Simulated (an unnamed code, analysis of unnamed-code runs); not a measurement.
# V_K centre in CaF2: hyperfine coupling, PBE, part 2 of 2

Aim: the hyperfine coupling of the V_K centre in CaF2, to be set beside the measurement. Set-up: PBE, 96-site cell, PBE lattice, 520 eV, k: the single point 1/4 1/4 1/4 then 2x2x2 shifted 0.5 0.5 0.5. The model is a cell of 96 host atoms. The isotropic coupling follows from the spin density at the nucleus, the nuclear g-factor and the total spin. This set-up takes another basis size than the usual one.

unnamed code; PBE, 96-site cell, PBE lattice, 520 eV, k: the single point 1/4 1/4 1/4 then 2x2x2 shifted 0.5 0.5 0.5.

So far: Starting point; Relaxation, charge +1.

### 2. Relaxation, charge +1 (continued)

Level of this step: plane-wave PAW DFT, PBE; relaxation of all atoms of a defect supercell (unnamed code).

The steps of the relaxation:

```
step  energy less that of the first step (eV)  largest force component (eV/Å)
   1                                   0.0000                          3.2704
   2                                  -0.6995                          0.9917
   3                                  -1.0630                          0.3224
   4                                  -1.1050                          0.0052
   5                                  -1.1050                          0.0053
```

Forces are held to the 4 operations that the run works with; a distortion that breaks them can't arise in this run.

The atoms that moved most (Å):

| atom | dx | dy | dz | length |
| --- | --- | --- | --- | --- |
| F6 | -0.389 | 0.000 | 0.000 | 0.389 |
| F12 | 0.389 | 0.000 | 0.000 | 0.389 |

Neighbours of the ideal centre at the end:

```csv
atom,distance (Å)
F6,1.376
F12,1.376
Ca16,1.948
Ca27,1.948
F20,3.080
F31,3.080
F10,3.080
F9,3.080
F22,3.080
F7,3.080
F33,3.080
F8,3.080
```

Among the bonds that opened: F12–F6 1.97 to 2.75 Å.

Numbers from this step:

| Property | Result |
| --- | --- |
| free energy | -110077.1943 eV |
| smearing term TS | 0.01952 eV |
| total moment | 1.000 μB |
| integral of the absolute spin density | 1.074 μB |
| spin contamination | 1.07e-4 |

The relaxation ends 12 meV an atom lower, with a largest force component of 0.0053 eV/Å.

### 3. Contact spin densities

The relaxed structure is kept, and the final numbers are taken at the final level and k-points.

This step: plane-wave PAW DFT, PBE; single point of a defect supercell.

point/input.yaml reads:

```yaml
crystal:
  lattice:
    - [11.0214041, 0.0, 0.0]
    - [0.0, 11.0214041, 0.0]
    - [0.0, 0.0, 11.0214041]
  atoms:
    - { symbol: Ca, position: [4.372e-06, -1.1395e-05, -1.1395e-05] }
    - { symbol: Ca, position: [8.0513e-05, 0.24998619, 0.24998619] }
[... 3 atom lines left out ...]
    - { symbol: F, position: [0.125116797, 0.375005936, 0.375005936] }
    - { symbol: F, position: [0.374960831, 0.125026808, 0.375031778] }
    - { symbol: F, position: [0.374960831, 0.375031778, 0.125026808] }
    - { symbol: F, position: [0.125040243, 0.125042272, 0.374985055] }
    - { symbol: F, position: [0.125040243, 0.374985055, 0.125042272] }
[... 1 atom line left out ...]
    - { symbol: F, position: [0.374883203, 0.374994064, 0.374994064] }
[... 3 atom lines left out ...]
    - { symbol: Ca, position: [0.25, 0.250002674, 0.499997326] }
[... 3 atom lines left out ...]
    - { symbol: F, position: [0.374959757, 0.375014945, 0.624957728] }
[... 1 atom line left out ...]
    - { symbol: F, position: [0.125039169, 0.374968222, 0.624973192] }
[... 4 atom lines left out ...]
    - { symbol: Ca, position: [0.25, 0.499997326, 0.250002674] }
[... 3 atom lines left out ...]
    - { symbol: F, position: [0.374959757, 0.624957728, 0.375014945] }
[... 1 atom line left out ...]
    - { symbol: F, position: [0.125039169, 0.624973192, 0.374968222] }
[... 62 atom lines left out ...]
    - { symbol: F, position: [0.8749914, 0.87499514, 0.87499514] }
total_charge: 1
basis:
  ecutwfc: 520
  xc_grid: 2
hamiltonian:
  xc: pbe
kpoints:
  mp_grid: { grid: [2, 2, 2], shift: [0.5, 0.5, 0.5] }
magnetization:
  spin_polarized: true
  initial_magnetization: 1
  spin_locking: { lock_magnetization: hard }
scf:
  occupations: { method: fermi_dirac, width: 0.01 }
  max_iter: 120
output:
  forces: true
  efg: {}
  eigenvalues: true
checkpoint:
  read: "../relax.run"
```

Launch:

```console
$ dft run input.yaml --threads 2 --pin off --max-ram 4710MiB --backend cpu --events-out ev --progress --plain --runs-dir out
```

Numbers of over 12 decimals in the logs are rounded to 6 here.

Log:

```text
[...]
projector tables: rebuilt, as memory chose (as under --projector-tables rebuilt)
[...]
Crystal: 96 atoms, lattice volume = 1338.785 Å³
Basis set: ecut = 520 eV, 36041 PW (Γ), exchange–correlation on 180×180×180 points (8 copies of the dense FFT grid, shifted against one another)
Bands: 480, of which v1, the nominal top of the filled ones, is band 384 counted from 1 (383 counted from 0)
Symmetry: 4 space group operations
[...]
k-points: 3 of 8
[...]
Starting moments: Σ|m| = 1 μB on 96 of 96 sites; this step starts from the density that it was given
[...]
SCF iter   4: F=-110077.194287 eV  HF=-110077.194287 eV  |F-HF|=4.41e-9  |Δ(HF+E_count)|=   1.16e-7  Δρ=1.08e-6 (↑1.08e-6 ↓7.20e-7)  dr2=1.58e-8  dr2_m=2.90e-9  M=1.000 μB ∫|m|=1.074 μB  ethr=1.30e-11  ⟨swp⟩=36.2  Hψ=18802  notcnv=0
[...]
atom  12  F  V_zz =    +0.002930   η = 0.2466   by run symmetry: allowed
[...]
atom  16  Ca V_zz =    -0.009948   η = 0.1230   by run symmetry: allowed
[...]
atom  20  F  V_zz =    +0.002559   η = 0.5672   by run symmetry: allowed
[...]
atom  22  F  V_zz =    +0.002745   η = 0.3898   by run symmetry: allowed
[...]
atom  27  Ca V_zz =    -0.009948   η = 0.1230   by run symmetry: allowed
[...]
atom  31  F  V_zz =    +0.002559   η = 0.5672   by run symmetry: allowed
[...]
--- Band table (eV; the first three rows and the last of 6) ---
[...]
[... further k-points left out ...]
[key lines of the parts left out:]
SCF converged after 4 iterations
Magnetization: 1.0000 μB (384.0000 up, 383.0000 down)
Free energy (F): -110077.194287 eV
Fermi energy:    2.941358 (↑ 6.771097, ↓ 2.941358) eV
```

The job ended after 9.6 min (2 threads of Intel Xeon Platinum 8375C at 2.90GHz (Ice Lake), shared host; peak memory 4 GiB; 19 min of CPU time).

This step gave:

```
free energy                           : -110077.1943 eV
smearing term TS                      : 0.01952 eV
total moment                          : 1 μB
integral of the absolute spin density : 1.074 μB
spin contamination                    : 1.07e-4
```

The atoms' spheres hold 1.01 of the 1 μB, none over 0.02 μB.

Isotropic hyperfine couplings from the contact spin densities (Fermi contact term with core polarisation, no dipolar part), the largest:

```
atom  isotope  distance from the centre (Å)  contact spin density (e/Å³)  A (MHz)
 F54      19F                          4.13                      0.00651      4.1
 F60      19F                          4.13                      0.00651      4.1
 F66      19F                          6.89                      0.00650      4.1
 F72      19F                          6.89                      0.00650      4.1
 F78      19F                          6.89                      0.00650      4.1
 F84      19F                          6.89                      0.00650      4.1
 F65      19F                          5.68                      0.00649      4.0
 F71      19F                          5.68                      0.00649      4.0
 F77      19F                          5.68                      0.00649      4.0
 F83      19F                          5.68                      0.00649      4.0
```

### 4. Results

* 19F of the F2- molecule, contact part: 4.0 MHz
* integral of the absolute spin density: 1.07 μB
* time of the whole chain: 24 min on 2 threads

What this shows: 19F of the F2- molecule, contact part: computed 4.0 MHz, measured 748.3 MHz; 744.3 MHz (99 %) below the measurement. The spin is not held on one site here (at most 0.02 μB on an atom), so the state computed is not the localised centre that was measured. Semilocal functionals spread the hole over the crystal through their self-interaction error; enough exact exchange binds it in the molecule. Only the isotropic (Fermi contact) part is computed, with core polarisation; no vibrational averaging.

[Logs are printed without paths, hosts, clocks, repeated set-up lines and the standing remarks that a program may print on its own settings, such as how far it seeks lower states.]

[Hosts, paths, dates, database ids (printed as entryN), source tags and the programs' standing remarks are cut or masked in the printed files.]

[For some hosts the program warned that the k-mesh of the response run may be too coarse for force constants and the static dielectric constant; such warnings are not shown here.]
